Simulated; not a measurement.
# B_i (void) (+2) in a 80-atom cell of Al2O3 (R-3c), part 2 of 2

One charge state (+2) of a interstitial in Al2O3 (R-3c), run in a cell of 80 host atoms with 1 B put in.

Plane-wave PAW DFT, PBEsol; relaxation and single points of a defect supercell at fixed charge in a uniform background.

So far. Step 2 (Geometry, PBEsol): Among the atoms that came to bonding distance: O10–B81 1.48 Å (from 1.93); O47–B81 1.46 Å (from 1.93); O59–B81 1.50 Å (from 1.98).

## (3) Single point on the relaxed structure

Level of this step: plane-wave PAW DFT, PBEsol; single point of a charged defect supercell on the structure relaxed with PBEsol; PAW set soft_1.

The relaxed structure is kept and the sampling changed to a 2×2×2 shifted mesh. This run also reports how far each state near the gap is spread, and the spin density at the nuclei.

The sampling is now a 2×2×2 shifted mesh.

qp2_M1.point/input.yaml reads:

```yaml
crystal:
  checkpoint: "../qp2_M1.relax.run"
  host: checkpoint
total_charge: 2
basis:
  ecutwfc: 420
  xc_grid: 2
hamiltonian:
  xc: pbesol
  pseudopotentials: { kind: paw, paw: { folder: soft_1 }, xc_functional: pbe }
kpoints:
  mp_grid: { grid: [2, 2, 2], shift: [0.5, 0.5, 0.5] }
magnetization:
  spin_polarized: true
  initial_magnetization: 1
  spin_locking: { lock_magnetization: hard }
scf:
  occupations: { method: fermi_dirac, width: 0.01 }
  max_iter: 60
output:
  forces: true
  eigenvalues: true
  charged_corrections:
    epsilon: [3.29, 3.29, 3.26]
    static_epsilon: [9.66, 9.66, 11.75]
    defect_position: [0.494839, 0.495925, 0.009237]
  eigenstates: { localisation: true }
  populations: true
  efg: {}
  band_densities: [{ bands: [v1, v1] }, { bands: [c1, c1] }]
  write_density: true
  write_potential: true
  volumetric_format: npy
checkpoint:
  read: "../qp2_M1.relax.run"
  write: "../qp2_M1.point.run"
  compress: false
  write_wavefunctions: false
  write_every: 100000
```

Run with:

```console
dft run input.yaml --threads 4 --pin off --max-ram 7536MiB --backend cpu --events-out ev --progress --plain --runs-dir out
```

Numbers of over 12 decimals in the logs are rounded to 6 here.

Output:

```text
[...]
crystal.checkpoint: the structure is that of <dir>, a `relax` run, at its step 12: its result, under pbesol at a charge of 2 e; 81 atoms read, 0 with a starting moment; crystal.structure_sha256 for this input is
[...]
Crystal: 81 atoms, lattice volume = 684.717 Å³
Basis set: ecut = 420 eV, 13355 PW (Γ), exchange–correlation on 144×144×144 points (8 copies of the dense FFT grid, shifted against one another)
Bands: 274, of which v1, the nominal top of the filled ones, is band 193 counted from 1 (192 counted from 0)
Symmetry: 1 space group operations
[...]
k-points: 4 of 8 (time reversal used)
[...]
Starting moments: Σ|m| = 1 μB on 81 of 81 sites; this step starts from the density that it was given
[...]
SCF iter   7: F=-44000.201694 eV  HF=-44000.201694 eV  |F-HF|=2.18e-10  |Δ(HF+E_count)|=   7.54e-9  Δρ=3.17e-7 (↑3.14e-7 ↓3.17e-7)  dr2=2.03e-9  dr2_m=5.06e-11  M=1.000 μB ∫|m|=1.046 μB  ethr=5.80e-12  ⟨swp⟩=6.6  Hψ=9593  notcnv=0
SCF 1 converged in 7 iterations: F = -44000.201694 eV  dr2 = 2.03e-9
[...]
SCF converged after 7 iterations
Stability checked in part: among states of this total moment the steps that led to this state did not find it unstable. No probe was made; neither looks for a lower state of another moment (fixed_total_moment; see scf.lower_state_search)
Magnetization: 1.0000 μB (193.0000 up, 192.0000 down)
Absolute magnetization: 1.0480 μB (∫|ρ↑−ρ↓|, with the PAW one-centre terms)
[...]
Per-site moments (μB) at R_I (Å): [(0.00118978, 0.735570), (-6.609211351696619e-5, 0.753747), (-2.2591976559038283e-5, 0.765330), [... 78 left out ...]
Free energy (F): -44000.201694 eV
[...]
Internal energy: -44000.201694 eV  (E = F + TS)
E sigma→0 (E₀):  -44000.201694 eV
Fermi energy:    12.011991 (↑ 12.606496, ↓ 10.187897) eV
[...]
--- Forces (eV/Å), atoms counted from 1 ---
  atom   1  Al    -0.00129415     0.02269632     0.01283320
  atom   2  Al    -0.00321725     0.01154197    -0.00920865
  [... 7 atoms left out ...]
  atom  10  O     -0.02627401    -0.02609361    -0.04893298
  [... 1 atom left out ...]
  atom  12  Al    -0.00366685    -0.00715587     0.02852783
  [... 11 atoms left out ...]
  atom  24  Al     0.01345158     0.00026291    -0.00795853
  [... 3 atoms left out ...]
  atom  28  O     -0.03396814     0.02928409     0.01888896
  [... 7 atoms left out ...]
  atom  36  O      0.01269537     0.01891325    -0.00278206
  [... 10 atoms left out ...]
  atom  47  O      0.01975099    -0.04680859     0.02450604
  [... 11 atoms left out ...]
  atom  59  O      0.02745162    -0.01681351    -0.04662495
  [... 3 atoms left out ...]
  atom  63  Al     0.00642587    -0.02127286    -0.04675805
  [... 11 atoms left out ...]
  atom  75  O      0.02303988     0.02955854     0.01156810
  [... 5 atoms left out ...]
  atom  81  B     -0.01148752     0.03718408     0.02727269
  max |Σ_I F_I| component: 9.13e-6 eV/Å
--- PAW observables at the nuclei: V_zz in 10²¹ V/m², potentials from the cell's mean, atoms counted from 1 ---
  [... 18 lines on atoms farther from the defect left out ...]
  atom  10  O  V_zz =    +5.225050   η = 0.9700   by run symmetry: allowed
            electrostatic potential = -623.630651 V   contact ρ = 2145.357938 e/Å³   contact ρ_s (e/Å³): all electrons +0.231445, valence +0.271392
  [... 2 lines on atoms farther from the defect left out ...]
  atom  12  Al V_zz =    -0.968565   η = 0.1695   by run symmetry: allowed
[...]
atom  24  Al V_zz =    +1.309855   η = 0.2569   by run symmetry: allowed
[...]
atom  28  O  V_zz =    -3.674759   η = 0.7546   by run symmetry: allowed
[...]
atom  36  O  V_zz =    -4.011623   η = 0.5919   by run symmetry: allowed
[...]
atom  47  O  V_zz =    +4.810315   η = 0.5263   by run symmetry: allowed
[...]
atom  59  O  V_zz =    +5.110224   η = 0.5376   by run symmetry: allowed
[...]
atom  63  Al V_zz =    +1.905368   η = 0.4378   by run symmetry: allowed
[...]
atom  75  O  V_zz =    -4.182624   η = 0.3781   by run symmetry: allowed
[...]
atom  81  B  V_zz =    -1.643236   η = 0.0976   by run symmetry: allowed
[...]
F Makov-Payne    = n/a  (the rows are of the electrons' constant alone; dft place-levels tells what screens the charge)
[...]
--- Band table (eV; the first three rows and the last of 8) ---
[...]
[... further k-points left out ...]
--- Löwdin populations: 81 sites ---
  site symbol       q [e]    m [muB]
     0     Al      1.7005     0.0128
     1     Al      1.7148    -0.0002
  [... 7 atoms left out ...]
     9      O      6.5616     0.0237
  [... 1 atom left out ...]
    11     Al      1.7203     0.0031
  [... 11 atoms left out ...]
    23     Al      1.7251     0.0002
  [... 3 atoms left out ...]
    27      O      6.7500     0.0627
  [... 7 atoms left out ...]
    35      O      6.7569     0.0134
  [... 10 atoms left out ...]
    46      O      6.5473     0.0730
  [... 11 atoms left out ...]
    58      O      6.5594     0.0139
  [... 3 atoms left out ...]
    62     Al      1.7565     0.0597
  [... 11 atoms left out ...]
    74      O      6.7515     0.0656
  [... 5 atoms left out ...]
    80      B      2.7803     0.6013
  spilling = 0.007784 (of n_electrons = 385.000000)
--- Band densities, each state counted as filled ---
  window                                       electrons  max residual (eV)  cut levels
  bands: [v1, v1]                    1.000000 + 1.000000             1.9e-4           0
  bands: [c1, c1]                    1.000000 + 1.000000             6.7e-5           0
```

Wall time 2.6 min (4 threads of Arm Neoverse V1, shared host); peak memory 4 GiB.

Under PBEsol at a 2×2×2 shifted mesh the largest force component on this structure is 0.05 eV/Å.

From eigenstates.tsv, first k-point; energies on the run's zero. The participation number counts the atoms that a state is spread over, of 81; bands count from 0.

```tsv
spin	band	energy (eV)	occupation	participation	largest share on	share
down	186	7.382	1.00	30.0	O5	0.09
down	187	7.408	1.00	39.3	O28	0.05
down	188	7.427	1.00	28.7	O46	0.08
down	189	7.441	1.00	35.2	O77	0.07
down	190	7.575	1.00	43.9	O80	0.04
down	191	7.588	1.00	44.8	O78	0.04
down	192	12.785	0.00	5.4	B81	0.39
down	193	14.070	0.00	63.9	B81	0.06
down	194	15.344	0.00	70.0	O10	0.03
down	195	15.939	0.00	17.2	Al23	0.18
down	196	16.184	0.00	53.0	B81	0.06
up	187	7.397	1.00	41.7	O28	0.05
up	188	7.421	1.00	26.2	O60	0.09
up	189	7.435	1.00	32.0	O77	0.08
up	190	7.566	1.00	43.1	O46	0.04
up	191	7.581	1.00	44.5	O78	0.04
up	192	11.166	1.00	4.3	B81	0.44
up	193	13.974	0.00	75.4	Al23	0.03
up	194	15.290	0.00	66.5	O10	0.03
up	195	15.843	0.00	18.3	Al23	0.15
up	196	16.045	0.00	44.8	B81	0.08
up	197	16.358	0.00	46.7	O59	0.06
```

Under PBEsol at the first k-point of a 2×2×2 shifted mesh, the highest filled state is spin up, spread over 4 of 81 atoms, and the lowest empty one, 1.62 eV above it, is spin down, spread over 5 of 81 atoms.

Valence electrons by atom (Löwdin), nearest atoms first, with the excess over far atoms of the same element, which can also hold differences between inequivalent host sites (the log counts sites from 0):

```tsv
atom	distance from the centre (Å)	electrons	excess
B81	0.63	2.780	-
O10	1.61	6.562	-0.204
O59	1.72	6.559	-0.207
O47	1.95	6.547	-0.219
Al63	2.01	1.756	0.030
O36	2.08	6.757	-0.009
O28	2.09	6.750	-0.016
Al12	2.14	1.720	-0.006
```

The largest moments in the atoms' spheres: B81 0.18, O47 0.06, O75 0.06, O28 0.06, O10 0.02, Al63 0.02 μB.

Isotropic hyperfine couplings from the contact spin densities (Fermi contact term with core polarisation, no dipolar part), the largest:

```tsv
atom	isotope	distance from the centre (Å)	contact spin density (e/Å³)	A (MHz)
B81	11B	0.63	2.13	453.2
Al63	27Al	2.01	0.543	93.8
O47	17O	1.95	0.728	-65.4
O28	17O	2.09	0.623	-55.9
O75	17O	2.17	0.603	-54.1
O10	17O	1.61	0.231	-20.8
Al1	27Al	2.87	0.116	20.0
O59	17O	1.72	0.199	-17.9
Al43	27Al	3.70	0.0937	16.2
O36	17O	2.08	0.126	-11.3
```

Spin density in the bc plane at fractional x = 0.495, through the centre, with atoms of O and B within 0.45 Å of it.

Ten even steps from '_' (0.00 e/Å³) to '@' (0.53 e/Å³), each cell a mean:
```
__________________________..::--::..______________________
__________________________________________________________
__________________________________________________________
__________________________________________________________
__________________________________________________________
__________________________________________________________
__________________________________________________________
__________________________________________________________
__________________________________________________________
__________________________________________________________
__________________________________________________________
__________________________________________________________
__________________________________________________________
__________________________________________________________
__________________________________________________________
__________________________________________________________
__________________________________________________________
__________________________________________________________
______________________....________________________________
__________________________________________________________
____________________....__________________________________
____________________..::..--==::..________________________
________________________..**@@++::________________________
__________________________==%%**--..______________________
```
Columns run along b (10.3 Å), rows up along c (10.3 Å). Atoms in or near the plane, at fractional coordinates: O at (0.12, 0.28), O at (0.13, 0.77), O at (0.62, 0.27), O at (0.63, 0.77), O at (0.36, 0.22), O at (0.38, 0.72), O at (0.87, 0.22), O at (0.88, 0.72), B at (0.43, 0.07).

Valence density in the bc plane at fractional x = 0.495, through the centre, with atoms of O and B within 0.45 Å of it. It is the smooth field of the valence electrons, not physical close to the nuclei.

Ten steps, logarithmic in the rise over the least value, from '0' (0.0 e/Å³) to '9' (6.5 e/Å³), each cell a mean:
```
00023443234443332223433333320
11012233222332222112232222221
33321122222222333211122222112
45654212334322356642112343322
46897422456643357986323566532
35899743468874347998533589863
33578753358996434788642479985
32345542235787532455532246775
32223322112455432233321113454
22222222211122222222222211122
01233322332100012333322321100
00234433343210001244433333200
00023433333321000124433333210
11111232222222110012332222221
33321122222112333211122222122
46764212343222356642122344323
47997423566532358986323576533
36899643579863247998533589863
33578743368975224788643479975
32345542246775322456532246775
32123322234565322233321113444
22222222234445432222222211122
01233322344545543333322332100
00234432344444543334433343210
```
Columns run along b (10.3 Å), rows up along c (10.3 Å). Atoms in or near the plane, at fractional coordinates: O at (0.12, 0.28), O at (0.13, 0.77), O at (0.62, 0.27), O at (0.63, 0.77), O at (0.36, 0.22), O at (0.38, 0.72), O at (0.87, 0.22), O at (0.88, 0.72), B at (0.43, 0.07).

Electrostatic potential energy in the bc plane at fractional x = 0.495, through the centre, with atoms of O and B within 0.45 Å of it. With pseudopotentials it is smooth inside the atoms' cores, unlike the true potential.

Ten even steps from '0' (-28 eV) to '9' (14 eV), each cell a mean:
```
99999888876777889998888766689
99999999865567899999999855567
89999999975555899999999975556
77679999987555786689999987555
85114899975666772027999855777
87200488850047884001788710268
88731388872005888511688850028
76677799997324876777899996337
75556899999988865568999999989
86555789999999975556899999999
98655689999999997655789999999
99987788888899999877788878999
99999889865678999998888755689
99999999865556899999999755568
89999999985555799999999865556
86579999987655686689999987556
84004899855777772027999845777
87100588720268884001788710278
88631489850028988411688840028
65677899885237887777899996337
65556899985236875567899999988
86555789984001676555799999999
98655689987200378655689999999
99877788888742489876788888999
```
Columns run along b (10.3 Å; values clipped at the 3rd and 97th percentile), rows up along c (10.3 Å). Atoms in or near the plane, at fractional coordinates: O at (0.12, 0.28), O at (0.13, 0.77), O at (0.62, 0.27), O at (0.63, 0.77), O at (0.36, 0.22), O at (0.38, 0.72), O at (0.87, 0.22), O at (0.88, 0.72), B at (0.43, 0.07).

From the caveats of place-levels on the PBEsol run of this state at a 2×2×2 shifted mesh, each cut to its opening words:

- charge +2 (1 μB): it parts from the run at its places by a charge that spreads by about 2 Å along one vector (1.4 Å or more is wide), by its potential at epsilon [3.29, 3.29, [...]
- charge +2 (1 μB): its displacements don't fall off away from the defect: farther atoms stand 0.03 Å off the host's places

## (4) Summary of results

| Item | Value |
| --- | --- |
| charge | +2 |
| total moment | 1.00 μB, locked in the input |
| energy gained in the first finished relaxation of this state as set up | 6.50 eV, from the start as set up |
| largest displacement from the places given at the start | 0.63 Å |
| neighbours of B81 | O 1.46, O 1.48, O 1.50, Al 2.20, Al 2.26, Al 2.37, Al 2.40 Å |
| correction by place-levels, image charge and alignment (PBEsol) | 1.09 eV |
| highest filled state at the first k-point | spin up, spread over 4 of 81 atoms |
| lowest empty state at the first k-point | 1.62 eV above it, spin down, spread over 5 of 81 atoms |
| largest contact hyperfine coupling | 453 MHz (11B, B81) |

**Reading.** At charge +2 the cell relaxes by 6.50 eV from its start (a figure that depends in part on that start) in its first finished relaxation; after the last one (PBEsol) atoms stand up to 0.63 Å from the places given at the start; at the first k-point the highest filled state is spread over 4 of 81 atoms and the lowest empty one lies 1.62 eV above it. place-levels (PBEsol) holds charge +2 at 1 μB, and puts (+2/+1) at 3.40 eV above the valence top, with a gap of 6.04 eV. The energy fell by 6.500 eV from the randomly displaced start; against the sites as typed, B81 ends farthest off, by 0.63 Å, once the mean shift is taken out. B81 ends 0.63 Å from where it was put, so the defect's name tells the start alone. Against a neutral run at the same places, place-levels reads the difference in charge as wide (1.99 Å where it is widest against the cell, wide from 1.36 Å); the carrier so read can be that of either run. Keep in mind: PBEsol makes the gap too small and tends to spread out bound carriers.

[Logs are printed without paths, hosts, clocks, repeated set-up lines and the standing remarks that a program may print on its own settings, such as how far it seeks lower states.]

[Hosts, paths, dates, database ids (printed as entryN), source tags and the programs' standing remarks are cut or masked in the printed files.]

[A defect's name tells the site on which it was built; relaxed atoms can leave that site.]

[For some hosts the program warned that the k-mesh of the response run may be too coarse for force constants and the static dielectric constant; such warnings are not shown here.]
